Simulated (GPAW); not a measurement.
# A GW chain in GPAW: RbCl (Pm-3m)

Aim: the G0W0 gap of RbCl (Pm-3m) on LDA, step by step.

Program: GPAW 26.7.0. Level of theory: LDA and many-body steps on it, plane waves. Results are calculated unless marked as measured.

## Step 1: Starting point

It takes space group Pm-3m (No. 221, cubic). The conventional cell has a = 3.936 Å, b = 3.936 Å, c = 3.936 Å, α = 90.00°, β = 90.00°, γ = 90.00°. Nearest to Rb lie 8 Cl at 3.41 Å. Nearest to Cl lie 8 Rb at 3.41 Å. Farther neighbours and most contacts between anions are not listed.

As a file:

```cif
data_structure
_symmetry_space_group_name_H-M 'P 1'
_symmetry_Int_Tables_number 1
_cell_length_a 3.9360
_cell_length_b 3.9360
_cell_length_c 3.9360
_cell_angle_alpha 90.000
_cell_angle_beta 90.000
_cell_angle_gamma 90.000
_cell_volume 60.98
loop_
_atom_site_label
_atom_site_type_symbol
_atom_site_fract_x
_atom_site_fract_y
_atom_site_fract_z
_atom_site_occupancy
Rb1 Rb 0.00000 0.00000 0.00000 1
Cl2 Cl 0.50000 0.50000 0.50000 1
```

The cell and positions are those that the Materials Project relaxed with its own functionals (PBE, PBE+U or r2SCAN), kept fixed. This is not the form that RbCl usually takes at ambient conditions.

## Step 2: Ground state

This step: GPAW 26.7.0; DFT, LDA, plane waves, PAW.

The ground-state density comes first.

The input, run.py:

```python
import json
import numpy as np
from gpaw.mpi import world
from ase import Atoms
from gpaw import GPAW, PW, FermiDirac

atoms = Atoms(['Rb', 'Cl'],
    cell=[[3.9359705100, 0.0000000000, 0.0000000000],
      [0.0000000000, 3.9359705100, 0.0000000000],
      [0.0000000000, 0.0000000000, 3.9359705100]],
    scaled_positions=[[0.0000000000, 0.0000000000, 0.0000000000],
      [0.5000000000, 0.5000000000, 0.5000000000]],
    pbc=(True, True, True))
calc = GPAW(mode=PW(450),
    xc='LDA',
    kpts={'size': (6, 6, 6), 'gamma': True},
    occupations=FermiDirac(0.001),
    nbands=-7,
    convergence={'density': 1e-6, 'bands': -3},
    maxiter=100,
    txt='gs.txt')
atoms.calc = calc
res = {'energy': atoms.get_potential_energy()}
kpts = calc.get_ibz_k_points()
res['kpts'] = kpts
res['eigenvalues'] = [calc.get_eigenvalues(kpt=k) for k in range(len(kpts))]
res['n_electrons'] = calc.get_number_of_electrons()
calc.write('gs.gpw')

if world.rank == 0:
    with open('result.json', 'w') as f:
        json.dump(res, f, default=lambda x: x.tolist())
```

The run is started by

```console
mpirun -n 4 gpaw python run.py
```

Numbers of over 12 decimals in the logs are rounded to 6 here.

Output:

```text
__  _  _
 | _ |_)|_||  |
 |__||  | ||/\| - 26.7.0

Input parameters:
  mode=PW(ecut=450.000000),
  convergence={'density': 1e-06, 'bands': -3},
  kpts=MonkhorstPack(size=(6, 6, 6), gamma=True),
  maxiter=100,
  nbands=-7,
  occupations=Occupations(name='fermi-dirac', width=0.001, fixmagmom=False),
  xc=XC(name='LDA')
  [... matrices ...]
Diagonalizing LCAO Hamiltonian
Converting LCAO to pw mode
   .---------.
  /|         |
 * |         |
 | |         |
 | |   Cl    |
 | .---------.
 |/         /
 Rb--------*

Atoms  # Å, Bohr magnetons
|   | symbol |        x |        y |        z |    initial magnetic moments |
| 0 |     Rb | 0.000000 | 0.000000 | 0.000000 | ( 0.0000,  0.0000,  0.0000) |
| 1 |     Cl | 1.967985 | 1.967985 | 1.967985 | ( 0.0000,  0.0000,  0.0000) |

Unit cell  # Å
| periodic |        x |        y |        z |  lengths |    angles |
|      yes | 3.935971 | 0.000000 | 0.000000 | 3.935971 | 90.000000 |
|      yes | 0.000000 | 3.935971 | 0.000000 | 3.935971 | 90.000000 |
|      yes | 0.000000 | 0.000000 | 3.935971 | 3.935971 | 90.000000 |

Number of symmetries: 48
Symmetry operations  # r_c * U_cc + t_c -> r_c
|    | kind |            matrix            |
|  0 |  E   |  1, 0, 0,  0, 1, 0,  0, 0, 1 |
|  1 |  σ   |  1, 0, 0,  0, 1, 0,  0, 0,-1 |
|  2 |  σ   |  1, 0, 0,  0, 0, 1,  0, 1, 0 |
|  3 |  C4  |  1, 0, 0,  0, 0, 1,  0,-1, 0 |
|  4 |  C4  |  1, 0, 0,  0, 0,-1,  0, 1, 0 |
|  5 |  σ   |  1, 0, 0,  0, 0,-1,  0,-1, 0 |
|  6 |  σ   |  1, 0, 0,  0,-1, 0,  0, 0, 1 |
|  7 |  C2  |  1, 0, 0,  0,-1, 0,  0, 0,-1 |
|  8 |  σ   |  0, 1, 0,  1, 0, 0,  0, 0, 1 |
|  9 |  C2  |  0, 1, 0,  1, 0, 0,  0, 0,-1 |
| 10 |  C3  |  0, 1, 0,  0, 0, 1,  1, 0, 0 |
| 11 |  S6  |  0, 1, 0,  0, 0, 1, -1, 0, 0 |
| 12 |  S6  |  0, 1, 0,  0, 0,-1,  1, 0, 0 |
| 13 |  C3  |  0, 1, 0,  0, 0,-1, -1, 0, 0 |
| 14 |  C4  |  0, 1, 0, -1, 0, 0,  0, 0, 1 |
| 15 |  S4  |  0, 1, 0, -1, 0, 0,  0, 0,-1 |
| 16 |  C3  |  0, 0, 1,  1, 0, 0,  0, 1, 0 |
| 17 |  S6  |  0, 0, 1,  1, 0, 0,  0,-1, 0 |
| 18 |  σ   |  0, 0, 1,  0, 1, 0,  1, 0, 0 |
| 19 |  C4  |  0, 0, 1,  0, 1, 0, -1, 0, 0 |
| 20 |  C2  |  0, 0, 1,  0,-1, 0,  1, 0, 0 |
| 21 |  S4  |  0, 0, 1,  0,-1, 0, -1, 0, 0 |
| 22 |  S6  |  0, 0, 1, -1, 0, 0,  0, 1, 0 |
| 23 |  C3  |  0, 0, 1, -1, 0, 0,  0,-1, 0 |
| 24 |  S6  |  0, 0,-1,  1, 0, 0,  0, 1, 0 |
| 25 |  C3  |  0, 0,-1,  1, 0, 0,  0,-1, 0 |
| 26 |  C4  |  0, 0,-1,  0, 1, 0,  1, 0, 0 |
| 27 |  σ   |  0, 0,-1,  0, 1, 0, -1, 0, 0 |
| 28 |  S4  |  0, 0,-1,  0,-1, 0,  1, 0, 0 |
| 29 |  C2  |  0, 0,-1,  0,-1, 0, -1, 0, 0 |
| 30 |  C3  |  0, 0,-1, -1, 0, 0,  0, 1, 0 |
| 31 |  S6  |  0, 0,-1, -1, 0, 0,  0,-1, 0 |
| 32 |  C4  |  0,-1, 0,  1, 0, 0,  0, 0, 1 |
| 33 |  S4  |  0,-1, 0,  1, 0, 0,  0, 0,-1 |
| 34 |  S6  |  0,-1, 0,  0, 0, 1,  1, 0, 0 |
| 35 |  C3  |  0,-1, 0,  0, 0, 1, -1, 0, 0 |
| 36 |  C3  |  0,-1, 0,  0, 0,-1,  1, 0, 0 |
| 37 |  S6  |  0,-1, 0,  0, 0,-1, -1, 0, 0 |
| 38 |  σ   |  0,-1, 0, -1, 0, 0,  0, 0, 1 |
| 39 |  C2  |  0,-1, 0, -1, 0, 0,  0, 0,-1 |
| 40 |  σ   | -1, 0, 0,  0, 1, 0,  0, 0, 1 |
| 41 |  C2  | -1, 0, 0,  0, 1, 0,  0, 0,-1 |
| 42 |  C2  | -1, 0, 0,  0, 0, 1,  0, 1, 0 |
| 43 |  S4  | -1, 0, 0,  0, 0, 1,  0,-1, 0 |
| 44 |  S4  | -1, 0, 0,  0, 0,-1,  0, 1, 0 |
| 45 |  C2  | -1, 0, 0,  0, 0,-1,  0,-1, 0 |
| 46 |  C2  | -1, 0, 0,  0,-1, 0,  0, 0, 1 |
| 47 |  i   | -1, 0, 0,  0,-1, 0,  0, 0,-1 |

BZ-sampling:
  Number of BZ points: 216
  Number of IBZ points: 20

  Monkhorst-Pack size: [6, 6, 6]
  Monkhorst-Pack shift: [0.083333, 0.083333, 0.083333]

K-points  # in reciprocal-cell coordinates
|     |                                coordinates |     weight |
|   0 | (  0.00000000,   0.00000000,   0.00000000) | 0.00462963 |
|   1 | (  0.16666667,   0.00000000,   0.00000000) | 0.02777778 |
|   2 | (  0.16666667,   0.16666667,   0.00000000) | 0.05555556 |
|   3 | (  0.16666667,   0.16666667,   0.16666667) | 0.03703704 |
|   4 | (  0.33333333,   0.00000000,   0.00000000) | 0.02777778 |
|   5 | (  0.33333333,   0.16666667,   0.00000000) | 0.11111111 |
|   6 | (  0.33333333,   0.16666667,   0.16666667) | 0.11111111 |
|   7 | (  0.33333333,   0.33333333,   0.00000000) | 0.05555556 |
|   8 | (  0.33333333,   0.33333333,   0.16666667) | 0.11111111 |
|   9 | (  0.33333333,   0.33333333,   0.33333333) | 0.03703704 |
| ... |                                            |            |
|  19 | (  0.50000000,   0.50000000,   0.50000000) | 0.00462963 |

Plane wave coefficients: 1357
Cutoff: 450.000000 eV

Spin-components: 1 (collinear spins)
Bands:           15
Projectors:      10
Spin-degeneracy: 2
Datatype:        complex128

  Storage: CPU
  Wave functions: 6_513_600 bytes (1_628_400 per core)
  Projectors: 9_119_040 bytes (2_279_760 per core)
  [... matrices ...]
Parallelization:
  kpt:    4
  domain: 1
  band:   1

Density:
  Valence electrons: 16.0
  Components: 1
  Grid points: [20 20 20]
  Charge: 0.0  # |e|

Potential:
  Grid points: [20 20 20]

species:
  Rb:
    name:    Rubidium
    Z:       37.0
    valence: 9
    core:    28
    charge:  0.0  # [|e|]
    compensation charges:
      type: gauss
      rc: 0.38  # [Å]
      lmax: 2
    cutoffs:
      filter: 2.43  # [Å]
      core: 1.99  # [Å]
    projectors
    | kind |    occ | energy [eV] | rcut [Å] |
    |   4s |  2.000 |     -31.956 |    1.376 |
    |   5s |  1.000 |      -2.362 |    1.376 |
    |   4p |  6.000 |     -16.035 |    1.270 |
    |    p |        |      11.177 |    1.270 |
    |    d |        |       0.000 |    1.217 |

    Using partial waves for Rb as LCAO basis

  Cl:
    name:    Chlorine
    Z:       17.0
    valence: 7
    core:    10
    charge:  0.0  # [|e|]
    compensation charges:
      type: gauss
      rc: 0.25  # [Å]
      lmax: 2
    cutoffs:
      filter: 1.40  # [Å]
      core: 1.49  # [Å]
    projectors
    | kind |    occ | energy [eV] | rcut [Å] |
    |   3s |  2.000 |     -20.688 |    0.794 |
    |   3p |  5.000 |      -8.701 |    0.794 |
    |    s |        |       6.523 |    0.794 |
    |    p |        |      18.511 |    0.794 |
    |    d |        |       0.000 |    0.794 |

    Using partial waves for Cl as LCAO basis

Reference energy: -93525.886344  # eV

eigensolver:
  PPCG
  Converge bands: -3
  niter=2

density mixing:
  MSR1-Mixer
  Pratt-step length: 0.05
  Maximum mixing coefficient: 0.75
  Old densities: 10
  SVD Regularization: 0.005
  Good broyden scale: 1.0
  Trust region scale: 1.0
  Backstep threshold: 4.0
  History deletion threshold: 6.0
  Fourier metric: weight=20.0, sigma=0.015

occupation numbers:
  Fermi-Dirac:
    width: 0.0010  # eV

poisson solver:
  ecut: 3600.000000  # eV

xc functional:
  name: None

Initialization done in: 0.754 s

convergence criteria:
- Maximum integral of absolute [dens]ity change: 1e-06 electrons / valence electron
- Maximum [total energy] change in last 3 cyles: 0.0005 eV / valence electron
- Maximum integral of absolute [eigenst]ate change: 4e-08 eV^2 / valence electron
maximum number of iterations: 100

SCF iterations
|iter     |     time |      energy | eigst |  dens |
|iter:   1|  |   -7.439687 | +1.46 |       |
|iter:   2|  |   -7.390089 | +0.35 | -1.31 |
|iter:   3|  |   -7.176238 | -0.53 | -1.34 |
|iter:   4|  |   -7.171726 | -1.41 | -1.78 |
|iter:   5|  |   -7.171305c| -2.14 | -2.20 |
|iter:   6|  |   -7.171313c| -3.56 | -2.96 |
|iter:   7|  |   -7.171315c| -4.92 | -3.53 |
|iter:   8|  |   -7.171315c| -5.88 | -4.48 |
|iter:   9|  |   -7.171315c| -5.00 | -5.47 |
|iter:  10|  |   -7.171315c| -5.26 | -5.89 |
|iter:  11|  |   -7.171315c| -6.00 | -7.18c|
|iter:  12|  |   -7.171315c| -6.69 | -7.60c|
|iter:  13|  |   -7.171315c| -7.61c| -8.01c|

Converged in 13 steps
SCF loop duration: 1.292 s (0.099 s/step)
Energy contributions relative to reference atoms: (reference = -93525.886344)
  [... matrices ...]
Energy contributions:
  Kinetic:           4.961422
  Coulomb:          -4.918770
  Zero:             -0.026492
  External:          0.000000
  Xc:               -7.187474
  Entropy:          -0.000000
  Spinorbit:         0.000000
  ----------------------------
  Free energy:      -7.171315
  Extrapolated:     -7.171315

dipole moment: (-14.976997, -14.976997, -14.976997)  # |e|*Ang

Fermi level: 2.816
Eigenvalues  # (at kpt = [0.000, 0.000, 0.000])
| band index |      eig [eV] | occ [0-2] |
|          0 |       -23.560 |     2.000 |
|          1 |       -11.415 |     2.000 |
|          2 |        -7.486 |     2.000 |
|          3 |        -7.486 |     2.000 |
|          4 |        -7.486 |     2.000 |
|          5 |         0.812 |     2.000 |
|          6 |         0.812 |     2.000 |
|          7 |         0.812 |     2.000 |
|          8 |         5.436 |     0.000 |
|          9 |         6.837 |     0.000 |
|         10 |         6.837 |     0.000 |
|         11 |        11.745 |     0.000 |
|         12 |        11.745 |     0.000 |
|         13 |        11.745 |     0.000 |
|         14 |        14.602 |     0.000 |

Gap: 4.527 eV
Transition (v -> c):
  (s=0, k=16, n=7, [0.50, 0.50, 0.00]) -> (s=0, k=0, n=8, [0.00, 0.00, 0.00])
Direct/indirect transitions are different
Direct gap: 4.624 eV
Transition at: (s=0, k=0, n=7, [0.00, 0.00, 0.00])
# Writing to gs.gpw (mode='')
  [... matrices ...]
```

The job ended after 3.6 s (4 MPI ranks of Arm Neoverse V2, shared host; peak memory 0.56 GiB).

This step gave:

| Item | Value |
| --- | --- |
| total energy | -7.171 eV |
| gap | 4.527 eV |
| k of the valence top | 0.5, 0.5, 0 |
| k of the conduction bottom | 0, 0, 0 |
| least direct gap | 4.624 eV |

The gap is indirect, with the least direct gap 0.10 eV higher.

## Step 3: Empty states on the mesh, 4×4×4 mesh, 148 bands

The sums over transitions need many empty states on a uniform mesh; this step solves for them.

The input, run.py:

```python
import json
import numpy as np
from gpaw.mpi import world
from gpaw import GPAW

calc = GPAW('gs.gpw').fixed_density(kpts={'size': (4, 4, 4), 'gamma': True},
    parallel={'domain': 1, 'band': 1},
    txt='nscf.txt')
calc.diagonalize_full_hamiltonian(nbands=148)
calc.write('full.gpw', mode='all')
res = {}
kpts = calc.get_ibz_k_points()
res['kpts'] = kpts
res['eigenvalues'] = [calc.get_eigenvalues(kpt=k) for k in range(len(kpts))]
res['n_electrons'] = calc.get_number_of_electrons()

if world.rank == 0:
    with open('result.json', 'w') as f:
        json.dump(res, f, default=lambda x: x.tolist())
```

The run is started by

```console
mpirun -n 4 gpaw python run.py
```

Output:

```text
Diagonalizing LCAO Hamiltonian
Converting LCAO to pw mode
convergence criteria:
- Maximum integral of absolute [eigenst]ate change: 4e-08 eV^2 / valence electron
maximum number of iterations: 100

SCF iterations
|iter     |     time |      energy | eigst |  dens |
|iter:   1|  |             | +1.49 |       |
|iter:   2|  |             | +0.21 |       |
|iter:   3|  |             | -0.10 |       |
[...]
|iter:   8|  |             | -5.84 |       |
|iter:   9|  |             | -6.88 |       |
|iter:  10|  |             | -7.61c|       |
SCF steps: 10
  __  _  _
 | _ |_)|_||  |
 |__||  | ||/\| - 26.7.0

Input parameters:
  mode=PW(ecut=450.000000),
  convergence={'density': 1e-06, 'bands': -3},
  gpts=array([20, 20, 20]),
  kpts=MonkhorstPack(size=(4, 4, 4), gamma=True),
  maxiter=100,
  nbands=15,
  occupations=Occupations(name='fermi-dirac', width=0.001, fixmagmom=False),
  parallel={'domain': 1, 'band': 1},
  xc=XC(name='LDA')
Matrix size: 1357x1357
# Writing to full.gpw (mode='all')
  [... matrices ...]

timing:  # [seconds]
  Total: 6.220  # ━━━━━━━━━━━━━━━━━━━━━━━━━━━━━━━━━━━━━━━━━━━━━━━━━━━━━━━━━━━
```

Wall time 9.2 s (4 MPI ranks); peak memory 1.2 GiB.

Numbers from this step:

```yaml
gap: 4.527 eV
k_of_the_valence_top: 0.5, 0.5, 0
k_of_the_conduction_bottom: 0, 0, 0
least_direct_gap: 4.624 eV
k_points_computed: 10
lowest_point_of_the_top_converged_band_above_the_valence_top: 94.1767 eV
```

On this mesh the gap is 4.527 eV.

## Step 4: Screening and self-energy, 4×4×4 mesh, 138 bands, screening to 100 eV

G0W0 replaces the xc potential by the self-energy, built once from these orbitals. Only a window of levels is corrected, while the sums run over the empty bands that the input names.

This step: G0W0 on LDA, plane waves, PAW.

The input, run.py:

```python
import json
import numpy as np
from gpaw.mpi import world
from gpaw.response.g0w0 import G0W0

gw = G0W0('full.gpw',
    filename='gw',
    kpts=[0, 7],
    bands=(6, 10),
    ecut=100,
    nbands=138,
    integrate_gamma='WS',
    ppa=True)
gw.calculate()
res = {mode: {k: v for k, v in r.items() if k != 'sigma_eskwn'}
       for mode, r in gw.all_results.items()}

if world.rank == 0:
    with open('result.json', 'w') as f:
        json.dump(res, f, default=lambda x: x.tolist())
```

The run is started by

```console
mpirun -n 4 gpaw python run.py
```

Output:

```text
Using integrator: PointIntegrator
FrequencyGridDescriptor(from 0.000+0.000j to 0.000+27.211j eV, 2 points)
Nonperiodic BCs:  [False False False]
Using integrator: PointIntegrator
FrequencyGridDescriptor(from 0.000+0.000j to 0.000+27.211j eV, 2 points)
Nonperiodic BCs:  [False False False]
  ___  _ _ _
 |   || | | |
 | | || | | |
 |__ ||_____|
 |___|

BZ k-points: Symmetries present (total): 48

  [... matrices ...]
64 k-points: 4 x 4 x 4 Monkhorst-Pack grid + [1/8,1/8,1/8]
10 k-points in the irreducible part of the Brillouin zone
       k-points in crystal coordinates                weights
   0:     0.00000000    0.00000000    0.00000000          1/64
   1:     0.25000000    0.00000000    0.00000000          6/64
   2:     0.25000000    0.25000000    0.00000000         12/64
   3:     0.25000000    0.25000000    0.25000000          8/64
   4:     0.50000000    0.00000000    0.00000000          3/64
   5:     0.50000000    0.25000000    0.00000000         12/64
   6:     0.50000000    0.25000000    0.25000000         12/64
   7:     0.50000000    0.50000000    0.00000000          3/64
   8:     0.50000000    0.50000000    0.25000000          6/64
   9:     0.50000000    0.50000000    0.50000000          1/64

Distributing spins, k-points and bands (1 x 2 x 4) over 4 processes
Number of blocks: 1

Quasi particle states:
k-points (IBZ indices): [0, 7]
Band range: (6, 10)
  [... matrices ...]
Computational parameters:
Plane wave cut-off: 100 eV
Number of bands: 138
Coulomb cutoff: None
Broadening: 0.1 eV

fxc modes: GW
Kernel: RPA
Using Godby-Needs plasmon-pole approximation:
  Fitting energy: i*E0, E0 = 1.000 Hartree
Summing all q:

Calculating screened Coulomb potential
No Coulomb truncation
FrequencyGridDescriptor(from 0.000+0.000j to 0.000+27.211j eV, 2 points)
Removing empty qpoint cache files...

Calculating chi0 body with:
    Ground state adapter containing:
    Number of spins: 1
    Number of kpoints: 64
    Number of irreducible kpoints: 10
    Number of completely occupied states: 8
    Number of partially occupied states: 8
    Occupied states memory: 0.9765625 M / cpu

    Linear response parametrization:
    q_c: [0.0, 0.0, 0.0]
    Number of frequency points: 2
    Planewave cutoff: 100.0
    Number of bands: 138
    Number of planewaves: 147
    Broadening (eta): 1e-06
    comm.size: 4
    kncomm.size: 4
    blockcomm.size: 1

    Memory estimate of potentially large arrays:
        chi0_wGG: 0.659454 M / cpu
Integrating chi0 body.

Symmetries of q_c:
    Direct symmetries (Uq -> q): 48
    Indirect symmetries (TUq -> q): 0
In total 48 allowed symmetries.

  [... matrices ...]
10 groups of equivalent kpoints. 84.375% reduction.

Integral kind: response function
Integrating chi0 head and wings.

Symmetries of q_c:
    Direct symmetries (Uq -> q): 48
    Indirect symmetries (TUq -> q): 0
In total 48 allowed symmetries.

  [... matrices ...]
10 groups of equivalent kpoints. 84.375% reduction.

Integral kind: response function wings

Calculating chi0 body with:
    Ground state adapter containing:
    Number of spins: 1
    Number of kpoints: 64
    Number of irreducible kpoints: 10
    Number of completely occupied states: 8
    Number of partially occupied states: 8
    Occupied states memory: 0.9765625 M / cpu

    Linear response parametrization:
[... the further q-points ...]

Results:
f:      Occupation numbers
eps:     KS-eigenvalues [eV]
vxc:     KS vxc [eV]
exx:     Exact exchange [eV]
sigma:   Self-energies [eV]
dsigma:  Self-energy derivatives
Z:       Renormalization factors
qp:      QP-energies [eV]

k-point 0 (0): (0.000, 0.000, 0.000)                GW
band       f     eps     vxc     exx   sigma  dsigma       Z      qp
                                                                   GW
   6   1.000   0.812 -16.614 -20.778   2.248  -0.267   0.789  -0.700
   7   1.000   0.812 -16.614 -20.778   2.248  -0.267   0.789  -0.700
   8   0.000   5.436 -10.061  -5.418  -3.207  -0.154   0.867   6.680
   9   0.000   6.837  -8.746  -3.985  -3.147  -0.149   0.870   8.241

k-point 1 (7): (0.500, 0.500, 0.000)                GW
band       f     eps     vxc     exx   sigma  dsigma       Z      qp
                                                                   GW
   6   1.000   0.044 -15.788 -20.183   2.383  -0.296   0.772  -1.508
   7   1.000   0.909 -16.642 -20.804   2.245  -0.266   0.790  -0.606
   8   0.000   6.747  -9.054  -4.252  -3.216  -0.150   0.869   8.127
   9   0.000   7.548  -9.753  -4.853  -3.197  -0.165   0.858   9.009
```

Run time: 21 s. Hardware: 4 MPI ranks; peak memory 1 GiB; 83 s of CPU time.

This step gave:

```yaml
g0w0_gap_on_the_points_computed: 7.286 eV
least_direct_g0w0_gap_on_the_computed_points: 7.380 eV
z_at_the_valence_top: 0.7901
z_at_the_conduction_bottom: 0.8666
starting_gap_on_the_mesh: 4.527 eV
k_of_the_valence_top: 0.5, 0.5, 0
k_of_the_conduction_bottom: 0, 0, 0
```

The gap on the mesh goes from 4.53 eV to 7.29 eV, a correction of +2.76 eV.

Limits: finite bands, cutoff and mesh; no spin-orbit coupling; coarse k mesh. v1 is the top filled band, c1 the lowest empty one. Levels before and after the correction, in eV, zero at the valence-band top of each column:

```tsv
	conduction bottom	valence top
Kohn-Sham	4.53	0.00
G0W0	7.29	0.00
```

```tsv
	level	energy (eV)
Kohn-Sham	Γ v2-v1	-0.097
Kohn-Sham	Γ c1	4.527
Kohn-Sham	Γ c2	5.927
Kohn-Sham	(0.5 0.5 0) v2	-0.865
Kohn-Sham	(0.5 0.5 0) v1	0.000
Kohn-Sham	(0.5 0.5 0) c1	5.838
Kohn-Sham	(0.5 0.5 0) c2	6.639
G0W0	Γ v2-v1	-0.094
G0W0	Γ c1	7.286
G0W0	Γ c2	8.847
G0W0	(0.5 0.5 0) v2	-0.902
G0W0	(0.5 0.5 0) v1	0.000
G0W0	(0.5 0.5 0) c1	8.733
G0W0	(0.5 0.5 0) c2	9.615
```

## Step 5: Where the time went

Times are wall times on 4 MPI ranks of Arm Neoverse V2, shared host, good to a factor of about two.

```tsv
step	time	share	memory (GiB)
ground state	3.6 s	11 %	0.56
empty states on the mesh	9.2 s	27 %	1.2
screening and self-energy	21 s	62 %	1
```

## Step 6: Summary of results

```
LDA gap              : 4.53 eV, indirect
G0W0 gap on the mesh : 7.29 eV
GW settings          : 4×4×4 mesh, 138 bands, screening to 100 eV, Godby-Needs plasmon pole
known limits         : not at the basis limit; no spin-orbit coupling; coarse k mesh
```

**Reading.** G0W0 moves the gap on the mesh from 4.53 eV to 7.29 eV (+2.76 eV), with Z of 0.79 and 0.87 at the edges. Only 2 of the mesh's irreducible points were corrected, so a valley elsewhere could overtake. The dearest step here is «screening and self-energy». Bands and cutoff are finite, so the gap is not at the basis limit. The miss can reach some tenths of an eV and take either sign; the mesh is an error of its own. These stock PAW sets were not made for GW. In the G0W0 run levels were corrected at 2 k points alone, so a gap called «on the mesh» is the least over those, and an edge elsewhere would be missed. The 4×4×4 mesh is coarse for this cell, which bears on the long-range parts of exchange and screening. The many-body steps are scalar-relativistic: spin-orbit coupling is not in them.

[Paths, hosts, dates, memory and timing lines, banners, echoed tables and standing remarks are left out of the program output.]

[Logs are printed without paths, hosts, clocks, repeated set-up lines and the standing remarks that a program may print on its own settings, such as how far it seeks lower states.]

[Runs of the session that timed out or met a known fault of the program may be left out.]

[Hosts, paths, dates, database ids (printed as entryN), source tags and the programs' standing remarks are cut or masked in the printed files.]
